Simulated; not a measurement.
# H_Br in KBr (Fm-3m), charge 0, part 2 of 2

Aim: the structure, spin and electronic states of H_Br in KBr (Fm-3m) with charge 0. The model is a cell of 54 host atoms with 1 Br taken out and 1 H put in.

Plane-wave PAW DFT, PBEsol; relaxation and single points of a defect supercell.

So far: The structure; Relaxing the atoms, PBEsol.

### 3. Single point

Level of this step: plane-wave PAW DFT, PBEsol; single point of a neutral defect supercell on the structure relaxed with PBEsol; PAW set soft_1.

The relaxed structure is kept and the sampling changed to a 2×2×2 shifted mesh. This run also reports how far each state near the gap is spread.

The sampling is now a 2×2×2 shifted mesh.

q0.point/input.yaml reads:

```yaml
crystal:
  checkpoint: "../q0.relax.run"
  host: checkpoint
basis:
  ecutwfc: 420
  xc_grid: 2
hamiltonian:
  xc: pbesol
  pseudopotentials: { kind: paw, paw: { folder: soft_1 }, xc_functional: pbe }
kpoints:
  mp_grid: { grid: [2, 2, 2], shift: [0.5, 0.5, 0.5] }
scf:
  occupations: { method: fermi_dirac, width: 0.01 }
  max_iter: 80
output:
  forces: true
  eigenvalues: true
  charged_corrections:
    epsilon: 2.62
    static_epsilon: 5.31
    defect_position: [0.5, 0.5, 0.5]
  eigenstates: { localisation: true }
  populations: true
  band_densities: [{ bands: [v1, v1] }, { bands: [c1, c1] }]
  write_density: true
  write_potential: true
  volumetric_format: npy
  elf: true
checkpoint:
  read: "../q0.relax.run"
  write: "../q0.point.run"
  compress: false
  write_wavefunctions: false
  write_every: 100000
```

Started as:

```
$ dft run input.yaml --threads 8 --pin off --max-ram 15073MiB --backend cpu --events-out ev --progress --plain --runs-dir out
```

Numbers of over 12 decimals in the logs are rounded to 6 here.

Log:

```text
[...]
crystal.checkpoint: the structure is that of <dir>, a `relax` run, at its step 3: its result, under pbesol at a charge of 0 e; 54 atoms read, 0 with a starting moment; crystal.structure_sha256 for this input is
[...]
Crystal: 54 atoms, lattice volume = 1896.768 Å³
Basis set: ecut = 420 eV, 37117 PW (Γ), exchange–correlation on 192×192×192 points (8 copies of the dense FFT grid, shifted against one another)
Bands: 267, of which v1, the nominal top of the filled ones, is band 213 counted from 1 (212 counted from 0)
Symmetry: 1 space group operations
[...]
k-points: 4 of 8 (time reversal used)
[...]
Stability of the state it starts from, as read at its close in the unpolarized treatment: not read negative (Ritz values of 1 − χ₀K, real part plus size of imaginary part, from 0.99 to 2.1, by its mixing steps under no symmetry)
[...]
iter 1 solved again at ethr=6.95e-8 eV; its pass at ethr=3.10e-3 eV (dr2=2.96e-4 eV) is discarded
[...]
SCF iter   5: F=-112187.773338 eV  HF=-112187.773338 eV  |F-HF|=1.16e-8  |Δ(HF+E_count)|=   1.51e-7  Δρ=5.19e-7  dr2=7.96e-9  ethr=2.35e-11  ⟨swp⟩=24.8  Hψ=8731  notcnv=0
SCF 1 converged in 5 iterations: F = -112187.773338 eV  dr2 = 7.96e-9
[...]
SCF converged after 5 iterations
Free energy (F): -112187.773338 eV
[...]
Internal energy: -112187.773338 eV  (E = F + TS)
E sigma→0 (E₀):  -112187.773338 eV
Fermi energy:    4.008938 eV
[...]
--- Forces (eV/Å), atoms counted from 1 ---
  atom   1  K     -0.00054307     0.00253762    -0.00164109
  atom   2  Br    -0.00173742     0.00080239     0.00080700
  [... 13 atoms left out ...]
  atom  16  Br    -0.00315192     0.00293519    -0.00020495
  [... 11 atoms left out ...]
  atom  28  H     -0.00357592     0.00070551     0.00400484
  atom  29  K      0.00017399     0.00085437     0.00406916
  [... 2 atoms left out ...]
  atom  32  Br    -0.00071050     0.00565720    -0.00236965
  atom  33  K     -0.00012793     0.00104714    -0.00211412
  [... 1 atom left out ...]
  atom  35  K     -0.00249746    -0.00280165    -0.00199246
  [... 8 atoms left out ...]
  atom  44  Br    -0.00004918    -0.00128414    -0.00314591
  atom  45  K      0.00340353     0.00162760     0.00254785
  [... 1 atom left out ...]
  atom  47  K     -0.00082731    -0.00618271     0.00328389
  [... 3 atoms left out ...]
  atom  51  K     -0.00092051    -0.00061191    -0.00410704
  [... 3 atoms left out ...]
  max |Σ_I F_I| component: 4.72e-7 eV/Å
--- Band table (eV) ---
[...]
[... further k-points left out ...]
--- Löwdin populations: 54 sites ---
  site symbol       q [e]
     0      K      8.2805
     1     Br      7.6627
  [... 13 atoms left out ...]
    15     Br      7.6637
  [... 11 atoms left out ...]
    27      H      1.5538
    28      K      8.2994
  [... 2 atoms left out ...]
    31     Br      7.6637
    32      K      8.2994
  [... 1 atom left out ...]
    34      K      8.2996
  [... 8 atoms left out ...]
    43     Br      7.6637
    44      K      8.2987
  [... 1 atom left out ...]
    46      K      8.2987
  [... 3 atoms left out ...]
    50      K      8.2986
  [... 3 atoms left out ...]
  spilling = 0.003503 (of n_electrons = 426.000000)
--- Band densities, each state counted as filled ---
  window                                       electrons  max residual (eV)  cut levels
  bands: [v1, v1]                               2.000000             1.7e-9           0
  bands: [c1, c1]                               2.000000             4.5e-4           0
```

It took 2.7 min on 8 threads of Arm Neoverse N1, shared host; peak memory 8.3 GiB.

In the SCF lines HF is the Harris–Foulkes energy and dr2 the Hartree energy of the density residual, in eV; the loop may stop once dr2 is under the threshold and the program's other checks hold. Hψ counts applications of the Hamiltonian.

Under PBEsol at a 2×2×2 shifted mesh the largest force component on this structure is 0.01 eV/Å.

States next to the filling edge at the first k-point, on the run's own zero (eigenstates.tsv). The participation number counts the atoms that a state is spread over, of 54; bands count from 0.

```
spin  band  energy (eV)  occupation  participation  largest share on  share
both   207        0.849        2.00           22.1              Br18   0.08
both   208        0.849        2.00           22.0              Br14   0.08
both   209        0.911        2.00           25.8              Br14   0.06
both   210        0.997        2.00           26.1              Br18   0.06
both   211        0.997        2.00           26.1              Br14   0.06
both   212        2.383        2.00            1.4               H28   0.83
both   213        5.614        0.00           53.1                K1   0.02
both   214        6.593        0.00           50.1               H28   0.04
both   215        6.859        0.00           24.5               H28   0.11
both   216        6.860        0.00           24.6               H28   0.11
both   217        6.997        0.00           50.8               H28   0.04
```

Under PBEsol at the first k-point of a 2×2×2 shifted mesh, the highest filled state is spread over 1 of 54 atoms, and the lowest empty one, 3.23 eV above it, is spread over 53 of 54 atoms.

Valence electrons by atom (Löwdin), nearest atoms first, with the excess over far atoms of the same element, which can also hold differences between inequivalent host sites (the log counts sites from 0):

```
atom  distance from the centre (Å)  electrons  excess
 H28                          0.01      1.554       -
 K33                          3.12      8.299   0.018
 K35                          3.12      8.300   0.018
 K51                          3.13      8.299   0.017
 K45                          3.13      8.299   0.017
 K29                          3.13      8.299   0.018
 K47                          3.13      8.299   0.017
Br44                          4.61      7.664   0.001
```

Smooth density of the highest filled band in the ac plane at fractional y = 0.500, through the centre, with atoms of Br and H within 0.45 Å of it.

Values in units of 1e-1 Å⁻³, 13 rows by 16 columns, each cell a mean:
```
0.0 0.0 0.0 0.0 0.0 0.0 0.0 0.0 0.0 0.0 0.0 0.0 0.0 0.0 0.0 0.0
0.0 0.0 0.0 0.0 0.0 0.0 0.0 0.0 0.0 0.0 0.0 0.0 0.0 0.0 0.0 0.0
0.0 0.0 0.0 0.0 0.0 0.0 0.0 0.0 0.0 0.0 0.0 0.0 0.0 0.0 0.0 0.0
0.0 0.0 0.0 0.0 0.0 0.0 0.0 0.0 0.0 0.0 0.0 0.0 0.0 0.0 0.0 0.0
0.0 0.0 0.0 0.0 0.0 0.1 0.1 0.1 0.1 0.0 0.0 0.0 0.0 0.0 0.0 0.0
0.0 0.0 0.0 0.0 0.0 0.1 0.5 1.7 0.9 0.1 0.0 0.0 0.0 0.0 0.0 0.0
0.0 0.0 0.0 0.0 0.0 0.0 0.4 3.7 5.7 0.7 0.1 0.0 0.0 0.0 0.0 0.0
0.0 0.0 0.0 0.0 0.0 0.0 0.1 0.4 1.0 0.6 0.1 0.0 0.0 0.0 0.0 0.0
0.0 0.0 0.0 0.0 0.0 0.0 0.0 0.0 0.1 0.1 0.0 0.0 0.0 0.0 0.0 0.0
0.0 0.0 0.0 0.0 0.0 0.0 0.0 0.0 0.0 0.0 0.0 0.0 0.0 0.0 0.0 0.0
0.0 0.0 0.0 0.0 0.0 0.0 0.0 0.0 0.0 0.0 0.0 0.0 0.0 0.0 0.0 0.0
0.0 0.0 0.0 0.0 0.0 0.0 0.0 0.0 0.0 0.0 0.0 0.0 0.0 0.0 0.0 0.0
0.0 0.0 0.0 0.0 0.0 0.0 0.0 0.0 0.0 0.0 0.0 0.0 0.0 0.0 0.0 0.0
```
Columns run along a (13.9 Å), rows up along c (13.9 Å). Atoms in or near the plane, at fractional coordinates: Br at (0.17, 0.17), Br at (0.17, 0.50), Br at (0.17, 0.83), Br at (0.50, 0.17), H at (0.50, 0.50), Br at (0.50, 0.83), Br at (0.83, 0.17), Br at (0.83, 0.50), Br at (0.83, 0.83).

Smooth density of the lowest empty band in the ac plane at fractional y = 0.500, through the centre, with atoms of Br and H within 0.45 Å of it.

Values in units of 1e-3 Å⁻³, 13 rows by 16 columns, each cell a mean:
```
1.4 0.7 0.8 1.2 1.4 1.1 0.6 0.5 1.0 1.4 1.3 0.8 0.6 0.9 1.6 1.8
1.1 0.9 2.5 1.0 1.1 1.1 0.5 2.5 1.4 0.8 1.3 0.6 1.8 2.0 0.8 1.5
1.4 0.7 1.8 1.7 0.5 1.3 0.8 1.0 1.7 0.8 1.0 1.1 0.8 2.0 1.8 0.8
1.4 1.3 0.8 0.5 0.8 1.3 1.3 0.8 0.4 0.4 0.9 1.3 1.2 0.7 0.5 0.8
1.1 0.9 1.0 1.3 1.4 1.4 1.2 0.8 0.7 0.7 0.9 0.9 0.9 1.2 1.3 1.3
0.8 0.7 1.7 0.6 1.1 1.0 1.1 2.5 1.1 0.4 0.7 0.4 0.9 1.2 0.8 1.4
1.1 0.7 2.2 1.3 0.5 0.8 0.6 5.4 8.5 1.0 0.8 0.7 0.8 2.0 1.5 0.8
1.4 1.1 0.8 0.9 0.4 0.8 0.5 0.5 1.5 1.2 1.1 1.3 0.9 1.0 0.8 0.6
1.3 1.3 1.2 1.1 1.0 1.0 0.8 0.7 0.9 1.2 1.4 1.4 1.3 1.2 1.1 1.1
0.9 0.5 0.7 0.9 1.3 1.0 0.4 0.5 0.6 1.2 1.4 0.8 0.5 0.6 1.1 1.4
1.1 1.1 2.5 1.4 0.8 1.2 0.6 2.1 1.4 0.7 1.3 0.8 1.5 2.0 1.1 1.2
1.6 1.0 1.4 1.9 0.4 1.3 1.1 0.8 2.1 0.8 0.9 1.3 0.7 1.9 1.2 0.8
1.8 1.7 1.3 0.8 0.9 1.3 1.4 1.2 0.8 0.7 1.1 1.4 1.4 1.1 0.9 1.4
```
Columns run along a (13.9 Å), rows up along c (13.9 Å). Atoms in or near the plane, at fractional coordinates: Br at (0.17, 0.17), Br at (0.17, 0.50), Br at (0.17, 0.83), Br at (0.50, 0.17), H at (0.50, 0.50), Br at (0.50, 0.83), Br at (0.83, 0.17), Br at (0.83, 0.50), Br at (0.83, 0.83).

ELF in the ac plane at fractional y = 0.500, through the centre, with atoms of Br and H within 0.45 Å of it. It is the smooth field of the valence electrons, not physical close to the nuclei.

Ten even steps from '0' (0.06 × 1e-1) to '9' (10.00 × 1e-1), each cell a mean:
```
013443200000001344320000000134432000000
146788763100014678876310001467887631000
147887787620014788778752001478877875200
026883137863002688303886200268830388630
003687426886200368732688610037874268862
000257888886300025788888620002578888863
000002567765200000356776520000025677652
000000012221000000001222100000000122210
013443200000000111100000000134432000000
146788763100001689875100001467887631000
147887788620001899999840001478877875200
026883037863000699999996000368830388630
003688426886200169999999300037874268851
000257888886300003799999400002578888862
000002567765200000035665200000025677652
000000011221000000000000000000000122210
013443200000001344321000000234432000000
146788763100014678876310001477887631000
147887787620014788778762001478877875200
036883037863002688303786300268830388630
003687426886200368742688610037874278851
000257888886300025788888630002578888863
000002567765200000256776520000025677642
000000011221000000001122100000000112210
```
Columns run along a (13.9 Å), rows up along c (13.9 Å). Atoms in or near the plane, at fractional coordinates: Br at (0.17, 0.17), Br at (0.17, 0.50), Br at (0.17, 0.83), Br at (0.50, 0.17), H at (0.50, 0.50), Br at (0.50, 0.83), Br at (0.83, 0.17), Br at (0.83, 0.50), Br at (0.83, 0.83).

From the caveats of place-levels on the PBEsol run of this state at a 2×2×2 shifted mesh, each cut to its opening words:

- charge 0: its alignment with the host at atomic sites is doubtful: the cell is too small to show whether the defect's potential has decayed: take a larger one

### 4. Results

```json
{
 "charge": "0",
 "total moment": "none, the run has no spin polarisation",
 "energy gained in the first finished relaxation of this state as set up": "0.19 eV, from the randomly displaced start",
 "largest displacement from the ideal sites": "0.15 Å",
 "neighbours of H28": "K 3.11, K 3.12, K 3.12, K 3.13, K 3.14, K 3.14 Å",
 "move of H28 off its site": "0.01 Å",
 "highest filled state at the first k-point": "spread over 1 of 54 atoms",
 "lowest empty state at the first k-point": "3.23 eV above it, spread over 53 of 54 atoms"
}
```

**Reading.** At charge 0 the cell relaxes by 0.19 eV from its start (a figure that depends in part on that start) in its first finished relaxation; after the last one (PBEsol) atoms stand up to 0.15 Å from the ideal sites; at the first k-point the highest filled state is spread over 1 of 54 atoms and the lowest empty one lies 3.23 eV above it. place-levels (PBEsol) holds charge 0 at 0 μB, and puts (+1/0) at 0.77 eV and (0/−1) at 4.38 eV (with band filling) above the valence top, with a gap of 4.34 eV. The energy fell by 0.189 eV from the randomly displaced start; against the sites as typed, K33 ends farthest off, by 0.15 Å, once the mean shift is taken out. Keep in mind: PBEsol makes the gap too small and tends to spread out bound carriers.

[Logs are printed without paths, hosts, clocks, repeated set-up lines and the standing remarks that a program may print on its own settings, such as how far it seeks lower states.]

[Hosts, paths, dates, database ids (printed as entryN), source tags and the programs' standing remarks are cut or masked in the printed files.]

[A defect's name tells the site on which it was built; relaxed atoms can leave that site.]

[For some hosts the program warned that the k-mesh of the response run may be too coarse for force constants and the static dielectric constant; such warnings are not shown here.]
